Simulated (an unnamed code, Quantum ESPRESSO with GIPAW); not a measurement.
# SiO2: NMR parameters from first principles

Aim: the magnetic shielding tensor of every site in SiO2 and the field gradients at its nuclei.

Program: Quantum ESPRESSO with GIPAW 8.0dev (patched build). Level of theory: DFT, PBEsol, plane-wave PAW (pslibrary 1.0.0 recipes), scalar-relativistic, GIPAW; a patched development version of the program. Results are calculated unless marked as measured.

### 1. Set-up

Symmetry: I-43m, No. 217, cubic system. Conventional cell: a = 8.917 Å, b = 8.917 Å, c = 8.917 Å, α = 90.00°, β = 90.00°, γ = 90.00°. Si has 4 O at 1.62 Å nearest. O has 2 Si at 1.62 Å nearest. Farther neighbours and most contacts between anions are not listed.

The cell is a computed entry of the Materials Project; it need not be the form that is stable at ambient conditions.

This structure had its atoms relaxed beforehand (DFT, PBEsol, plane-wave PAW (pslibrary 1.0.0 recipes), Quantum ESPRESSO with GIPAW), starting from the database entry, since shieldings follow bond lengths closely.

### 2. Ground state

The shielding is a linear response of the occupied states, which this run provides. It is converged far beyond what an energy needs, since the response uses the wavefunctions themselves. No empty states are asked for: the response is solved without them. The mesh has a spacing of 0.50 Å⁻¹ at most. The PAW files were made with ld1.x from the pslibrary 1.0.0 recipes, with GIPAW reconstruction switched on.

scf.in

```
&control
  calculation = 'scf'
  prefix = 'x'
  outdir = './tmp/'
  pseudo_dir = './'
/
&system
  ibrav = 0
  nat = 18
  ntyp = 2
  ecutwfc = 55
  ecutrho = 330
  nbnd = 48
/
&electrons
  conv_thr = 1.0d-10
  mixing_beta = 0.7
  electron_maxstep = 100
/
ATOMIC_SPECIES
  Si 28.085 Si.pbesol-n-kjpaw_psl.1.0.0-gipaw.UPF
  O 15.999 O.pbesol-n-kjpaw_psl.1.0.0-gipaw.UPF
CELL_PARAMETERS angstrom
  -4.45849133 4.45849133 4.45849133
  4.45849133 -4.45849133 4.45849133
  4.45849133 4.45849133 -4.45849133
ATOMIC_POSITIONS crystal
  Si 0.75000000 0.25000000 0.50000000
  Si 0.50000000 0.25000000 0.75000000
  Si 0.25000000 0.50000000 0.75000000
  Si 0.25000000 0.75000000 0.50000000
  Si 0.75000000 0.50000000 0.25000000
  Si 0.50000000 0.75000000 0.25000000
  O 0.32643178 0.70669658 0.32643178
  O 0.70669658 0.32643178 0.32643178
  O 0.32643178 0.32643178 0.70669658
  O 0.38026479 -0.00000000 0.67356822
  O -0.00000000 0.38026479 0.67356822
  O 0.61973521 0.61973521 0.29330342
  O 0.61973521 0.29330342 0.61973521
  O -0.00000000 0.67356822 0.38026479
  O 0.38026479 0.67356822 -0.00000000
  O 0.67356822 -0.00000000 0.38026479
  O 0.29330342 0.61973521 0.61973521
  O 0.67356822 0.38026479 -0.00000000
K_POINTS automatic
  2 2 2 0 0 0
```

On the command line:

```bash
$ mpirun -np 4 pw.x -nk 2 -in scf.in > scf.out
```

Output:

```text
using ibrav=0 with symmetry is DISCOURAGED, use correct ibrav instead

     bravais-lattice index     =            0
     lattice parameter (alat)  =      14.5931  a.u.
     unit-cell volume          =    2392.3261 (a.u.)^3
     number of atoms/cell      =           18
     number of atomic types    =            2
     number of electrons       =        96.00
     number of Kohn-Sham states=           48
     kinetic-energy cutoff     =      55.0000  Ry
     charge density cutoff     =     330.0000  Ry
     scf convergence threshold =      1.0E-10
     mixing beta               =       0.7000
     number of iterations used =            8  plain     mixing
     Exchange-correlation= SLA-PW-PSX-PSC
                           (   1   4  10   8   0   0   0)
[...]
Si                4.00    28.08500     Si( 1.00)
     O                 6.00    15.99900     O ( 1.00)

     24 Sym. Ops. (no inversion) found
[...]
number of k points=     3
[...]
Dense  grid:   241889 G-vectors     FFT dimensions: (  90,  90,  90)

     Smooth grid:   131891 G-vectors     FFT dimensions: (  72,  72,  72)

     Check: negative core charge=   -0.000003

     Initial potential from superposition of free atoms

     starting charge      95.9967, renormalised to      96.0000

     negative rho (up, down):  1.005E-07 0.000E+00
     Starting wfcs are   72 randomized atomic wfcs

     Self-consistent Calculation

     iteration #  1     ecut=    55.00 Ry     beta= 0.70
     Davidson diagonalization with overlap
     ethr =  1.00E-02,  avg # of iterations =  2.0

     negative rho (up, down):  4.036E-06 0.000E+00

     total energy              =    -765.65688755 Ry
     estimated scf accuracy    <       5.70725681 Ry

     iteration #  2     ecut=    55.00 Ry     beta= 0.70
     Davidson diagonalization with overlap
     ethr =  5.95E-03,  avg # of iterations =  6.7

     negative rho (up, down):  7.820E-06 0.000E+00

     total energy              =    -769.29619275 Ry
     estimated scf accuracy    <       2.59056086 Ry

     iteration #  3     ecut=    55.00 Ry     beta= 0.70
     Davidson diagonalization with overlap
     ethr =  2.70E-03,  avg # of iterations =  2.0

[...]
total energy              =    -769.11294279 Ry
     estimated scf accuracy    <       0.69760488 Ry

[...]
total energy              =    -769.77963390 Ry
[...]
iteration # 22     ecut=    55.00 Ry     beta= 0.70
     Davidson diagonalization with overlap
     ethr =  4.18E-13,  avg # of iterations =  2.0

     negative rho (up, down):  1.083E-04 0.000E+00

     total energy              =    -769.77963390 Ry
     estimated scf accuracy    <          1.0E-10 Ry

     iteration # 23     ecut=    55.00 Ry     beta= 0.70
     Davidson diagonalization with overlap
     ethr =  1.09E-13,  avg # of iterations =  5.7

     negative rho (up, down):  1.083E-04 0.000E+00

     End of self-consistent calculation
     [one-electron energies left out]

!    total energy              =    -769.77963390 Ry
     total all-electron energy =     -5276.420098 Ry
     estimated scf accuracy    <          5.3E-12 Ry

     The total energy is the sum of the following terms:
     one-electron contribution =    -482.77109940 Ry
     hartree contribution      =     282.67068051 Ry
     xc contribution           =    -127.13591508 Ry
     ewald contribution        =    -125.20591922 Ry
     one-center paw contrib.   =    -317.33738071 Ry

     convergence has been achieved in  23 iterations
[...]
JOB DONE.
```

It took 2.4 min on 4 MPI ranks of Arm Neoverse V1, shared host; peak memory 1.3 GiB; 9.4 min of CPU time.

It converged in 23 cycles to an estimated accuracy of 5e-12 Ry, on 3 irreducible k-points.

### 3. Shieldings

A uniform field breaks periodicity, so gipaw.x applies it as a wave of small q and takes the limit. It solves for the first-order states, builds the induced current and gets the field at each nucleus by Biot–Savart; the PAW spheres add what the smooth waves miss near the nuclei. pawproj makes the reconstruction use the PAW data sets' own projectors.

nmr.in

```
&inputgipaw
  job = 'nmr'
  prefix = 'x'
  tmp_dir = './tmp/'
  restart_mode = 'from_scratch'
  verbosity = 'low'
  q_gipaw = 0.01
  spline_ps = .true.
  conv_threshold = 1.0d-11
  use_nmr_macroscopic_shape = .false.
  pawproj(1) = .true.
  pawproj(2) = .true.
/
```

On the command line:

```bash
$ mpirun -np 4 gipaw.x -in nmr.in > nmr.out
```

Output:

```text
[banner, memory and clock lines left out]
[a note of our patched build left out]

     Parallelizing q-star over 1 images

     IMPORTANT: XC functional enforced from input :
     Exchange-correlation= PBESOL
                           (   1   4  10   8   0   0   0)
     Any further DFT definition will be discarded
     Please, verify this is what you really want

     Check: negative core charge=   -0.000003

     negative rho (up, down):  1.083E-04 0.000E+00
[...]
alpha_pv=     38.3735 eV

     spline_ps is .false., expect some extrapolation errors

     q-space interpolation up to    66.00 Rydberg

     GIPAW job: nmr
     NMR macroscopic correction: no
[...]
Computing the magnetic susceptibility     isolve=0    ethr=  0.1000E-10
     Starting from scratch
     k-point #    1 of     3      pool #  1    cpu time:       2.0
[...]
End of magnetic susceptibility calculation

     f-sum rule (1st term):
           -90.4125          0.0000          0.0000
             0.0000        -90.4125         -0.0000
             0.0000         -0.0000        -90.4125

     f-sum rule (2nd term):
            -2.0741         -0.0000         -0.0000
            -0.0000         -2.0741         -0.0000
            -0.0000         -0.0000         -2.0741

     f-sum rule (should be   -92.4646):
           -92.4866          0.0000          0.0000
             0.0000        -92.4866         -0.0000
             0.0000         -0.0000        -92.4866

[... susceptibilities left out ...]
     Contributions to the NMR chemical shifts: -------------------------------

     Macroscopic shape contribution in ppm:                    0.00
             0.0000          0.0000          0.0000
             0.0000          0.0000          0.0000
             0.0000          0.0000          0.0000

     Core contribution in ppm:

     Atom  1  Si  pos: (  0.000000  0.577350  0.288675)  core sigma:         836.91
     Atom  2  Si  pos: (  0.288675  0.577350  0.000000)  core sigma:         836.91
     Atom  3  Si  pos: (  0.577350  0.288675  0.000000)  core sigma:         836.91
     Atom  4  Si  pos: (  0.577350  0.000000  0.288675)  core sigma:         836.91
     Atom  5  Si  pos: (  0.000000  0.288675  0.577350)  core sigma:         836.91
     Atom  6  Si  pos: (  0.288675  0.000000  0.577350)  core sigma:         836.91
     Atom  7  O   pos: (  0.408011 -0.031081  0.408011)  core sigma:         270.50
     Atom  8  O   pos: ( -0.031081  0.408011  0.408011)  core sigma:         270.50
     Atom  9  O   pos: (  0.408011  0.408011 -0.031081)  core sigma:         270.50
     Atom 10  O   pos: (  0.169339  0.608431 -0.169339)  core sigma:         270.50
     Atom 11  O   pos: (  0.608431  0.169339 -0.169339)  core sigma:         270.50
     Atom 12  O   pos: (  0.169339  0.169339  0.546270)  core sigma:         270.50
     Atom 13  O   pos: (  0.169339  0.546270  0.169339)  core sigma:         270.50
     Atom 14  O   pos: (  0.608431 -0.169339  0.169339)  core sigma:         270.50
     Atom 15  O   pos: (  0.169339 -0.169339  0.608431)  core sigma:         270.50
     Atom 16  O   pos: ( -0.169339  0.608431  0.169339)  core sigma:         270.50
     Atom 17  O   pos: (  0.546270  0.169339  0.169339)  core sigma:         270.50
     Atom 18  O   pos: ( -0.169339  0.169339  0.608431)  core sigma:         270.50

     Bare contribution in ppm:

     Atom  1  Si  pos: (  0.000000  0.577350  0.288675)  bare sigma:         -24.01
[...]
Atom  2  Si  pos: (  0.288675  0.577350  0.000000)  bare sigma:         -24.01
[...]
Atom  3  Si  pos: (  0.577350  0.288675  0.000000)  bare sigma:         -24.01
[...]
Atom  4  Si  pos: (  0.577350  0.000000  0.288675)  bare sigma:         -24.01
[...]
Atom  5  Si  pos: (  0.000000  0.288675  0.577350)  bare sigma:         -24.01
[...]
Atom  6  Si  pos: (  0.288675  0.000000  0.577350)  bare sigma:         -24.01
[...]
Atom  7  O   pos: (  0.408011 -0.031081  0.408011)  bare sigma:          63.27
[...]
Atom  8  O   pos: ( -0.031081  0.408011  0.408011)  bare sigma:          63.27
[...]
Atom  9  O   pos: (  0.408011  0.408011 -0.031081)  bare sigma:          63.27
[...]
Atom 10  O   pos: (  0.169339  0.608431 -0.169339)  bare sigma:          63.27
[...]
Atom 11  O   pos: (  0.608431  0.169339 -0.169339)  bare sigma:          63.27
[...]
Atom 12  O   pos: (  0.169339  0.169339  0.546270)  bare sigma:          63.27
[...]
Atom 13  O   pos: (  0.169339  0.546270  0.169339)  bare sigma:          63.27
[...]
Atom 14  O   pos: (  0.608431 -0.169339  0.169339)  bare sigma:          63.27
[...]
Atom 15  O   pos: (  0.169339 -0.169339  0.608431)  bare sigma:          63.27
[...]
Atom 16  O   pos: ( -0.169339  0.608431  0.169339)  bare sigma:          63.27
[...]
Atom 17  O   pos: (  0.546270  0.169339  0.169339)  bare sigma:          63.27
[...]
Atom  3  Si  pos: (  0.577350  0.288675  0.000000)  para_oo sigma:          -3.70
[...]
Atom  4  Si  pos: (  0.577350  0.000000  0.288675)  para_oo sigma:          -3.70
[...]
Atom  5  Si  pos: (  0.000000  0.288675  0.577350)  para_oo sigma:          -3.70
[...]
Atom  6  Si  pos: (  0.288675  0.000000  0.577350)  para_oo sigma:          -3.70
[...]
Atom  7  O   pos: (  0.408011 -0.031081  0.408011)  para_oo sigma:          -2.18
[...]
Atom  8  O   pos: ( -0.031081  0.408011  0.408011)  para_oo sigma:          -2.18
[...]
Atom  9  O   pos: (  0.408011  0.408011 -0.031081)  para_oo sigma:          -2.18
[...]
Atom 10  O   pos: (  0.169339  0.608431 -0.169339)  para_oo sigma:          -2.18
[...]
Atom 11  O   pos: (  0.608431  0.169339 -0.169339)  para_oo sigma:          -2.18
[...]
Atom 12  O   pos: (  0.169339  0.169339  0.546270)  para_oo sigma:          -2.18
[...]
Atom 13  O   pos: (  0.169339  0.546270  0.169339)  para_oo sigma:          -2.18
[...]
Atom 14  O   pos: (  0.608431 -0.169339  0.169339)  para_oo sigma:          -2.18
[...]
Atom 15  O   pos: (  0.169339 -0.169339  0.608431)  para_oo sigma:          -2.18
[...]
Atom 16  O   pos: ( -0.169339  0.608431  0.169339)  para_oo sigma:          -2.18
[...]
Atom 17  O   pos: (  0.546270  0.169339  0.169339)  para_oo sigma:          -2.18
[...]
Atom 18  O   pos: ( -0.169339  0.169339  0.608431)  para_oo sigma:          -2.18
[...]
Paramagnetic US L_R Q_R contribution in ppm:

     Atom  1  Si  pos: (  0.000000  0.577350  0.288675)  para_lq sigma:           2.39
[...]
Atom  2  Si  pos: (  0.288675  0.577350  0.000000)  para_lq sigma:           2.39
[...]
Atom  3  Si  pos: (  0.577350  0.288675  0.000000)  para_lq sigma:           2.39
[...]
Atom  4  Si  pos: (  0.577350  0.000000  0.288675)  para_lq sigma:           2.39
[...]
Atom  5  Si  pos: (  0.000000  0.288675  0.577350)  para_lq sigma:           2.39
[...]
Atom  6  Si  pos: (  0.288675  0.000000  0.577350)  para_lq sigma:           2.39
[...]
Atom  7  O   pos: (  0.408011 -0.031081  0.408011)  para_lq sigma:        -202.90
[...]
Atom  8  O   pos: ( -0.031081  0.408011  0.408011)  para_lq sigma:        -202.90
[...]
Atom  9  O   pos: (  0.408011  0.408011 -0.031081)  para_lq sigma:        -202.90
[...]
Atom 10  O   pos: (  0.169339  0.608431 -0.169339)  para_lq sigma:        -202.90
[...]
Atom 11  O   pos: (  0.608431  0.169339 -0.169339)  para_lq sigma:        -202.90
[...]
Atom 12  O   pos: (  0.169339  0.169339  0.546270)  para_lq sigma:        -202.90
[...]
Atom 13  O   pos: (  0.169339  0.546270  0.169339)  para_lq sigma:        -202.90
[...]
Atom 14  O   pos: (  0.608431 -0.169339  0.169339)  para_lq sigma:        -202.90
[...]
Atom 15  O   pos: (  0.169339 -0.169339  0.608431)  para_lq sigma:        -202.90
[...]
Atom 16  O   pos: ( -0.169339  0.608431  0.169339)  para_lq sigma:        -202.90
[...]
Atom 17  O   pos: (  0.546270  0.169339  0.169339)  para_lq sigma:        -202.90
[...]
Atom 18  O   pos: ( -0.169339  0.169339  0.608431)  para_lq sigma:        -202.90
[...]
Total NMR chemical shifts in ppm: ---------------------------------------
     (adopting the Simpson convention for anisotropy and asymmetry)-----------

     Atom  1  Si  pos: (  0.000000  0.577350  0.288675)  Total sigma:         441.04
           441.5101         -8.7243          0.0000
             8.7243        441.5101         -0.0000
             0.0000         -0.0000        440.0877

     Si      1    anisotropy:     -1.42    eta:    0.0000
[...]
Atom  2  Si  pos: (  0.288675  0.577350  0.000000)  Total sigma:         441.04
[... its tensor is left out ...]
     Atom  3  Si  pos: (  0.577350  0.288675  0.000000)  Total sigma:         441.04
[... its tensor is left out ...]
     Atom  4  Si  pos: (  0.577350  0.000000  0.288675)  Total sigma:         441.04
[... its tensor is left out ...]
     Atom  5  Si  pos: (  0.000000  0.288675  0.577350)  Total sigma:         441.04
[... its tensor is left out ...]
     Atom  6  Si  pos: (  0.288675  0.000000  0.577350)  Total sigma:         441.04
[... its tensor is left out ...]
     Atom  7  O   pos: (  0.408011 -0.031081  0.408011)  Total sigma:         215.17
           231.1571         -0.4127        -43.3998
             0.3667        183.1863          0.3667
           -43.3998         -0.4127        231.1571

     O       7    anisotropy:     89.09    eta:    0.0770
[...]
Atom  8  O   pos: ( -0.031081  0.408011  0.408011)  Total sigma:         215.17
[... its tensor is left out ...]
     Atom  9  O   pos: (  0.408011  0.408011 -0.031081)  Total sigma:         215.17
[... its tensor is left out ...]
     Atom 10  O   pos: (  0.169339  0.608431 -0.169339)  Total sigma:         215.17
[... its tensor is left out ...]
     Atom 11  O   pos: (  0.608431  0.169339 -0.169339)  Total sigma:         215.17
[... its tensor is left out ...]
     Atom 12  O   pos: (  0.169339  0.169339  0.546270)  Total sigma:         215.17
[... its tensor is left out ...]
     Atom 13  O   pos: (  0.169339  0.546270  0.169339)  Total sigma:         215.17
[... its tensor is left out ...]
     Atom 14  O   pos: (  0.608431 -0.169339  0.169339)  Total sigma:         215.17
[... its tensor is left out ...]
     Atom 15  O   pos: (  0.169339 -0.169339  0.608431)  Total sigma:         215.17
[... its tensor is left out ...]
     Atom 16  O   pos: ( -0.169339  0.608431  0.169339)  Total sigma:         215.17
[... its tensor is left out ...]
     Atom 17  O   pos: (  0.546270  0.169339  0.169339)  Total sigma:         215.17
[... its tensor is left out ...]
     Atom 18  O   pos: ( -0.169339  0.169339  0.608431)  Total sigma:         215.17
[... its tensor is left out ...]
```

Run time: 11 min. Hardware: 4 MPI ranks; peak memory 1 GiB.

The f-sum rule is met to 0.022 of 92.5 (0.02 %). Converged shieldings require that this miss be small, but a small miss does not prove them.

From the symmetric part of each tensor, with principal values σ11 ≤ σ22 ≤ σ33: σ_iso is their mean, the span is σ33 − σ11 and the skew 3(σ_iso − σ22)/span. (gipaw.x prints an anisotropy in another convention.)

```tsv
site	atom no.	atoms in cell	σ_iso (ppm)	span (ppm)	skew
Si	1	6	441.0	1.4	-1.00
O	7	12	215.2	91.4	0.90
```

The macroscopic shape term is switched off. For a spherical sample the valence susceptibility of this run would add about 5 ppm to every site, a rough estimate, since the susceptibility converges slowly and lacks part of the PAW terms. Differences within the crystal don't depend on it, but shieldings of different compounds can't be compared to better than a few ppm without it.

An axis of order three or more runs through Si, so two principal values coincide and the skew is ±1. In this run the largest span is that of O (site symmetry m), with principal values 183.2, 187.8 and 274.6 ppm.

How the isotropic values are made up (ppm). The core part is that of the free atom's core; bare is the current of the smooth valence states; the last two are what the PAW spheres add to the diamagnetic and the paramagnetic current:

```tsv
site	core	bare	reconstruction, dia	reconstruction, para
Si	836.9	-24.0	1.9	-373.7
O	270.5	63.3	18.6	-137.2
```

(Continued in part 2 of 2.)

[Banner, clock, file and message-heading lines were taken out of the pw.x and gipaw.x logs.]

[Logs are printed without paths, hosts, clocks, repeated set-up lines and the standing remarks that a program may print on its own settings, such as how far it seeks lower states.]

[Hosts, paths, dates, database ids (printed as entryN), source tags and the programs' standing remarks are cut or masked in the printed files.]

[Where no reference line passes its bar on scatter, no shift is given, so a measured shift of this compound may stand uncompared.]
